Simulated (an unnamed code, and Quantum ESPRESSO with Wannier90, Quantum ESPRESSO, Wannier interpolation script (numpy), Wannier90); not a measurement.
**HgPt: Hall conductivities by two programs**

Aim: run one cell of HgPt through two programs and see how far the Hall conductivities agree.

Main program and level: unnamed code, and Quantum ESPRESSO with Wannier90; PBE, plane waves, spinors with spin–orbit coupling; Wannier interpolation.

Most raw output is cut from this account.

### 1. The structure

The structure is tetragonal, space group P4/mmm (No. 123). Conventional cell: a = 2.971 Å, b = 2.971 Å, c = 3.825 Å, α = 90.00°, β = 90.00°, γ = 90.00°. Nearest to Hg lie 8 Pt at 2.84 Å and 4 Hg at 2.97 Å. Nearest to Pt lie 8 Hg at 2.84 Å and 4 Pt at 2.97 Å. Farther neighbours are not listed.

The cell is taken from the Crystallography Open Database. 

### 2. SCF on spinors, the unnamed code

Without spin–orbit coupling the spin Hall conductivity of a non-magnetic crystal vanishes, so the run uses two-component states. It also sets the energy scale for the windows of the Wannier step. A path through the zone is solved too, as a test for the model.

Contents of input.yaml:

```yaml
crystal:
  lattice:
    - [2.971, 0.0, 0.0]
    - [0.0, 2.971, 0.0]
    - [0.0, 0.0, 3.825]
  atoms:
    - { symbol: Hg, position: [0.0, 0.0, 0.0] }
    - { symbol: Pt, position: [0.5, 0.5, 0.5] }
kpoints:
  mp_grid: { grid: [7, 7, 6] }
  band_path:
    path:
      - [0.0, 0.0, 0.0]
      - [0.0, 0.5, 0.0]
      - [0.5, 0.5, 0.0]
      - [0.0, 0.0, 0.0]
      - [0.0, 0.0, 0.5]
      - [0.0, 0.5, 0.5]
    npoints: 15
scf:
  occupations: { method: fermi_dirac, width: 0.05 }
  n_extra_bands: 16
  max_iter: 120
hamiltonian:
  xc: pbe
magnetization:
  noncollinear: true
  spin_orbit: true
output:
  write_bands: true
  eigenvalues: true
checkpoint:
  write: ck
```

Run with:

```console
$ dft run input.yaml --threads 2 --pin off --max-ram 6144MiB --backend cpu --events-out ev --progress --plain --runs-dir out
```

It took 13 s on 2 threads of Arm Neoverse V1, shared host; peak memory 0.46 GiB.

This step gave:

* Fermi energy: 21.59 eV

The run, held to time reversal, converged; its Fermi energy lies at 21.59 eV on this program's zero.

### 3. Overlaps and projections

The dense sums are done on a tight-binding model made from this coarse mesh. The frozen window covers the Fermi energy, where the model has to be best; the outer window reaches high to give the trial orbitals states to project on.

Trial orbitals: Hg 6s, Hg 6p, Hg 5d, Pt 6s, Pt 6p and Pt 5d (36 spinor functions). The windows are counted from the Fermi energy of the run before: outer to 37.8 eV above it, frozen to 3.0 eV.

input.yaml, the sections that differ from step 2:

```yaml
kpoints:
  mp_grid: { grid: [7, 7, 6] }
checkpoint:
  read: ck
output:
  wannier:
    kmesh: [5, 5, 4]
    projections:
      - { species: Hg, l: s, shell: 6 }
      - { species: Hg, l: p, shell: 6 }
      - { species: Hg, l: d, shell: 5 }
      - { species: Pt, l: s, shell: 6 }
      - { species: Pt, l: p, shell: 6 }
      - { species: Pt, l: d, shell: 5 }
    seedname: w
    disentanglement: { window: [10.64, 59.4], frozen_window: [10.64, 24.59] }
# crystal, scf, hamiltonian, magnetization: as in step 2
```

Run time: 41 s. Hardware: 2 threads; peak memory 0.81 GiB.

The run wrote the overlaps, projections and energies for the next step.

### 4. Sums over the zone

Now the model is summed over the zone. Several meshes show the convergence; the finer ones use the symmetry of the state to skip equivalent points.

A script picks the subspace from the projections, lowers the spread by a short descent, and takes spin and orbital operators from the orthonormalised projections. Pairs of states closer than 0.02 eV are damped in the spin and orbital sums (the key broadening serves the optics alone). Meshes are rounded to multiples of the Wannier mesh, and the results are averaged over the point group, which imposes its zeros and equalities. The tops of the windows are set anew from the energies on the Wannier mesh. The key l_leaves_out drops the listed p shells from the orbital operator. 

Contents of berry.in:

```
seed = w
model = projections
fermi_energy = 21.59453
temperature = 300
threads = 2
electrons = 22
meshes = 20 20 16  45 45 36  70 70 56
reduce_mesh = true
outer_window = 10.64 59.03
frozen_window = 10.64 24.59
subspace_iterations = 15
spread_steps = 150
start = atomic
l_leaves_out = 2 5  # p shells of the metals
broadening = 0.1
bands_file = bands.tsv
path = 0 0 0  0 0.5 0  0.5 0.5 0  0 0 0  0 0 0.5  0 0.5 0.5
check_window = 1.5
```

Run with:

```console
$ python berry.py berry.in
```

Elapsed: 94 s, on 2 threads; peak memory 0.43 GiB.

Counting electrons on the dense mesh moves the Fermi energy by -120 meV from the typed one; the mesh and smearing of the self-consistent run and the miss of the model all enter. All sums of the script use the moved value.

The model follows the run's bands within 1.5 eV of the Fermi energy to 15 meV r.m.s. and 84 meV at worst, inside the 50 and 400 meV that were set as limits.

On the meshes from coarse to fine the spin Hall component z:xy at 300 K reads 532, 538 and 515 (hbar/e) S/cm. The last step changes it by about 4 %.

T = 300 K, mesh [70, 70, 56]. Table of spin Hall conductivity by shift of the Fermi energy, zero at the neutral filling; values in (hbar/e) S/cm:

| shift of the Fermi energy (eV) | z:xy | x:yz | y:zx |
| --- | --- | --- | --- |
| -1.50 | -34.9 | 1324 | 780 |
| -1.40 | 105 | 1590 | 1096 |
| -1.35 | 190 | 1687 | 1231 |
| -1.25 | 384 | 1771 | 1464 |
| -1.20 | 449 | 1726 | 1482 |
| -1.10 | 547 | 1552 | 1407 |
| -1.00 | 651 | 1383 | 1308 |
| -0.95 | 692 | 1316 | 1261 |
| -0.85 | 729 | 1205 | 1161 |
| -0.75 | 712 | 1112 | 1048 |
| -0.70 | 689 | 1072 | 996 |
| -0.60 | 662 | 1017 | 909 |
| -0.55 | 654 | 990 | 870 |
| -0.45 | 640 | 930 | 812 |
| -0.35 | 623 | 873 | 762 |
| -0.30 | 610 | 846 | 742 |
| -0.20 | 586 | 795 | 706 |
| -0.10 | 546 | 749 | 673 |
| -0.05 | 534 | 728 | 663 |
| 0.00 | 515 | 706 | 654 |
| 0.05 | 511 | 682 | 634 |
| 0.10 | 526 | 664 | 587 |
| 0.20 | 520 | 628 | 548 |
| 0.30 | 502 | 599 | 519 |
| 0.35 | 494 | 580 | 511 |
| 0.45 | 471 | 554 | 498 |
| 0.55 | 456 | 528 | 471 |
| 0.60 | 445 | 516 | 478 |
| 0.70 | 426 | 489 | 448 |
| 0.75 | 418 | 479 | 448 |
| 0.85 | 388 | 453 | 456 |
| 0.95 | 367 | 432 | 429 |
| 1.00 | 354 | 419 | 438 |
| 1.10 | 333 | 401 | 425 |
| 1.20 | 320 | 389 | 422 |
| 1.25 | 310 | 384 | 445 |
| 1.35 | 304 | 376 | 424 |
| 1.40 | 300 | 370 | 429 |
| 1.50 | 291 | 337 | 417 |

### 5. Self-consistent run, Quantum ESPRESSO

The second program starts from the same cell.

Contents of scf.in:

```
&control
  calculation = 'scf', prefix = 'w', outdir = './tmp', pseudo_dir = './pseudo'
/
&system
  ibrav = 0, nat = 2, ntyp = 2
  ecutwfc = 71
  occupations = 'smearing', smearing = 'fd', degauss = 0.003675
  nbnd = 55
  noncolin = .true., lspinorb = .true.
/
&electrons
  conv_thr = 1e-09, mixing_beta = 0.4, mixing_mode = 'plain', electron_maxstep = 100
/
CELL_PARAMETERS angstrom
 2.97100000 0.00000000 0.00000000
 0.00000000 2.97100000 0.00000000
 0.00000000 0.00000000 3.82500000
ATOMIC_SPECIES
 Hg 1.0 Hg.upf
 Pt 1.0 Pt.upf
ATOMIC_POSITIONS crystal
 Hg 0.00000000 0.00000000 0.00000000
 Pt 0.50000000 0.50000000 0.50000000
K_POINTS automatic
 7 7 6 0 0 0
```

Run with:

```console
$ OMP_NUM_THREADS=1 mpirun -n 2 pw.x -nk 2 -in scf.in > scf.out
```

Hardware: 2 MPI ranks.

Read from the output:

```
Fermi energy : 21.67 eV
```

The run, held to time reversal, converged; its Fermi energy lies at 21.67 eV on this program's zero.

### 6. Non-self-consistent run

This interface needs every point of a uniform mesh, without symmetry, and many empty states for the outer window.

Contents of nscf.in:

```
&control
  calculation = 'nscf', prefix = 'w', outdir = './tmp', pseudo_dir = './pseudo', verbosity = 'low'
/
&system
  ibrav = 0, nat = 2, ntyp = 2
  ecutwfc = 71
  occupations = 'smearing', smearing = 'fd', degauss = 0.003675
  nbnd = 90
  noncolin = .true., lspinorb = .true.
  nosym = .true., noinv = .true.
/
&electrons
  conv_thr = 1e-09, mixing_beta = 0.4, mixing_mode = 'plain', electron_maxstep = 100, diago_full_acc = .true.
/
CELL_PARAMETERS angstrom
 2.97100000 0.00000000 0.00000000
 0.00000000 2.97100000 0.00000000
 0.00000000 0.00000000 3.82500000
ATOMIC_SPECIES
 Hg 1.0 Hg.upf
 Pt 1.0 Pt.upf
ATOMIC_POSITIONS crystal
 Hg 0.00000000 0.00000000 0.00000000
 Pt 0.50000000 0.50000000 0.50000000
K_POINTS crystal
100
 0.0000000000 0.0000000000 0.0000000000 0.01000000
 0.0000000000 0.0000000000 0.2500000000 0.01000000
 0.0000000000 0.0000000000 0.5000000000 0.01000000
 ... (the rest of the uniform mesh)
```

Run with:

```console
$ OMP_NUM_THREADS=1 mpirun -n 2 pw.x -nk 2 -in nscf.in > nscf.out
```

### 7. Overlaps, projections and spin matrices

Overlaps between neighbouring points give spreads and the position operator; the spin matrices serve the spin current.

Contents of pw2wan.in:

```
&inputpp
  outdir = './tmp', prefix = 'w', seedname = 'w'
  write_mmn = .true., write_amn = .true., write_spn = .true., spn_formatted = .true.
/
```

Run with:

```console
$ OMP_NUM_THREADS=1 mpirun -n 2 pw2wannier90.x -in pw2wan.in > pw2wannier90.out
```

### 8. Wannier90

The subspace is chosen for smoothness across the zone with the frozen states kept; with no localisation steps the functions are the projections of the trial orbitals on that subspace.

Contents of w.win:

```
num_wann = 36
num_bands = 74
exclude_bands = 1-16
dis_win_max = 59.02
dis_froz_max = 24.67
dis_num_iter = 100
dis_conv_tol = 1e-7
dis_mix_ratio = 0.8
num_iter = 0
conv_tol = 1e-6
conv_window = 4
num_print_cycles = 50
guiding_centres = true
spinors = true
spn_formatted = true
write_u_matrices = true
begin projections
f=0.000000,0.000000,0.000000:s;p;d
f=0.500000,0.500000,0.500000:s;p;d
end projections
begin unit_cell_cart
ang
 2.97100000 0.00000000 0.00000000
 0.00000000 2.97100000 0.00000000
 0.00000000 0.00000000 3.82500000
end unit_cell_cart
begin atoms_frac
Hg 0.00000000 0.00000000 0.00000000
Pt 0.50000000 0.50000000 0.50000000
end atoms_frac
mp_grid = 5 5 4
begin kpoints
 0.0000000000 0.0000000000 0.0000000000
 0.0000000000 0.0000000000 0.2500000000
 0.0000000000 0.0000000000 0.5000000000
 ... (the rest of the uniform mesh)
end kpoints
```

Run with:

```console
$ OMP_NUM_THREADS=1 mpirun -n 2 wannier90.x w > wannier90.out
```

Hardware: 2 MPI ranks.

Wannier90's subspace iteration was stopped at its cap, which is common practice; the check of the interpolation is the first test of the model.

Read from the output:

```
gauge-invariant spread : 27.99 Å²
diagonal spread        : 0.001087 Å²
off-diagonal spread    : 20.19 Å²
total spread           : 48.19 Å²
```

Interpolated by postw90 (geninterp) along a path through the zone, the model misses the run's bands near the Fermi energy by 20 meV r.m.s. (52 meV at most).

### 9. Interpolation on dense meshes

The same sums are made on Wannier90's model.

A script takes Wannier90's subspace and gauge as they are, with no iterations of its own, and reads the exact spin matrices. Pairs of states closer than 0.02 eV are damped in the spin and orbital sums (the key broadening serves the optics alone). Meshes are rounded to multiples of the Wannier mesh, and the results are averaged over the point group, which imposes its zeros and equalities. The key l_leaves_out drops the listed p shells from the orbital operator. 

Contents of berry.in:

```
seed = w
model = wannier90
reduce_mesh = true
fermi_energy = 21.67270
temperature = 300
threads = 2
electrons = 22
meshes = 20 20 16  45 45 36  70 70 56
outer_window = 10.66 59.02
frozen_window = 10.66 24.67
l_leaves_out = 2 5  # p shells of the metals
broadening = 0.05
```

Run with:

```console
$ python berry.py berry.in
```

Wall time 68 s (2 threads); peak memory 0.45 GiB; 2.2 min of CPU time.

Counting electrons on the dense mesh moves the Fermi energy by -124 meV from the typed one; the mesh and smearing of the self-consistent run and the miss of the model all enter. All sums of the script use the moved value.

The model follows the run's bands within 1.5 eV of the Fermi energy to 20 meV r.m.s. and 52 meV at worst, inside the 50 and 400 meV that were set as limits.

On the meshes from coarse to fine the spin Hall component z:xy at 300 K reads 516, 517 and 494 (hbar/e) S/cm. The last step changes it by about 4 %.

### 10. Side by side

Potentials: PAW in the unnamed code, norm-conserving in Quantum ESPRESSO. Cutoffs 420 and 966 eV, self-consistent meshes 7×7×6 and 7×7×6, smearing 0.05 and 0.05 eV.

| quantity | unnamed code | Quantum ESPRESSO |
| --- | --- | --- |
| spin Hall conductivity ((hbar/e) S/cm) | 515 | 494 |
| miss along the path near the Fermi energy, r.m.s. (eV) | 0.01487 | 0.0202 |

The runs together, line x:yz. The spin Hall conductivity, x:yz by shift of the Fermi energy, zero at the neutral filling; values in (hbar/e) S/cm:

| shift of the Fermi energy (eV) | unnamed code | Quantum ESPRESSO |
| --- | --- | --- |
| -1.50 | 1324 | 1320 |
| -1.35 | 1687 | 1683 |
| -1.20 | 1726 | 1721 |
| -1.05 | 1460 | 1458 |
| -0.95 | 1316 | 1311 |
| -0.80 | 1158 | 1148 |
| -0.65 | 1042 | 1024 |
| -0.50 | 959 | 936 |
| -0.35 | 873 | 846 |
| -0.20 | 795 | 770 |
| -0.05 | 728 | 701 |
| 0.00 | 706 | 679 |
| 0.05 | 682 | 655 |
| 0.20 | 628 | 603 |
| 0.35 | 580 | 559 |
| 0.50 | 540 | 521 |
| 0.65 | 502 | 490 |
| 0.80 | 467 | 466 |
| 0.95 | 432 | 439 |
| 1.05 | 407 | 427 |
| 1.20 | 389 | 417 |
| 1.35 | 376 | 414 |
| 1.50 | 337 | 394 |

### 11. By hand

The volume an atom is 16.88 Å³, and its cube root, d = 2.57 Å, serves as a length scale. One conductance quantum over that length gives (e²/h)/d = 3.874×10⁻⁵ S / 2.57×10⁻⁸ cm = 1507 S/cm. The computed 494 (ħ/e) × S/cm is 0.33 of that. For a sample with a resistivity of 50 μΩ cm (σ = 2×10⁴ S/cm, a value assumed for the example) the spin Hall angle, θ = (2e/ħ) σ_s/σ, would be 2 × 494/20000 = 4.9 %; authors who leave out the factor 2 quote half of that.

### 12. Outcome

```
spin Hall conductivity, unnamed          : 515 (hbar/e) S/cm
spin Hall conductivity, Quantum ESPRESSO : 494 (hbar/e) S/cm
```

The spin Hall conductivities, 515 and 494, differ by 4.1 % of the larger, which lies inside the last mesh step of the sums (23), so no difference between the programs is shown. Over the scan the two curves (x:yz) lie furthest apart at a shift of 1.50 eV (337 against 394), which is 3.2 % of the larger curve's peak. Both models are summed by one script on like meshes, so this tests the states and the Wannier functions, not the sum. The spin operators differ too: projected for the unnamed code, exact for Quantum ESPRESSO. postw90, at 0 K, on coarse meshes and at the typed Fermi energy (+124 meV from the one used above), gives a spin Hall component z:xy of 376 on 15×15×12; sums at 0 K on such meshes scatter, so these are rough checks. Only the intrinsic part is computed; wherever there are carriers, scattering adds side-jump and skew parts of either sign.

[Logs and program files are shortened in this print: banners, set-up blocks, solver, clock and traceback lines can be left out without a mark of their own.]

[Logs are printed without paths, hosts, clocks, repeated set-up lines and the standing remarks that a program may print on its own settings, such as how far it seeks lower states.]

[Hosts, paths, dates, database ids (printed as entryN), source tags and the programs' standing remarks are cut or masked in the printed files.]

[Where a cell is said to come from a database of computed structures, the database is the Materials Project.]

[Lattice constants of own cells that a recipe calls measured were typed without a cited source.]

[This study's Quantum ESPRESSO runs used version 7.5.]
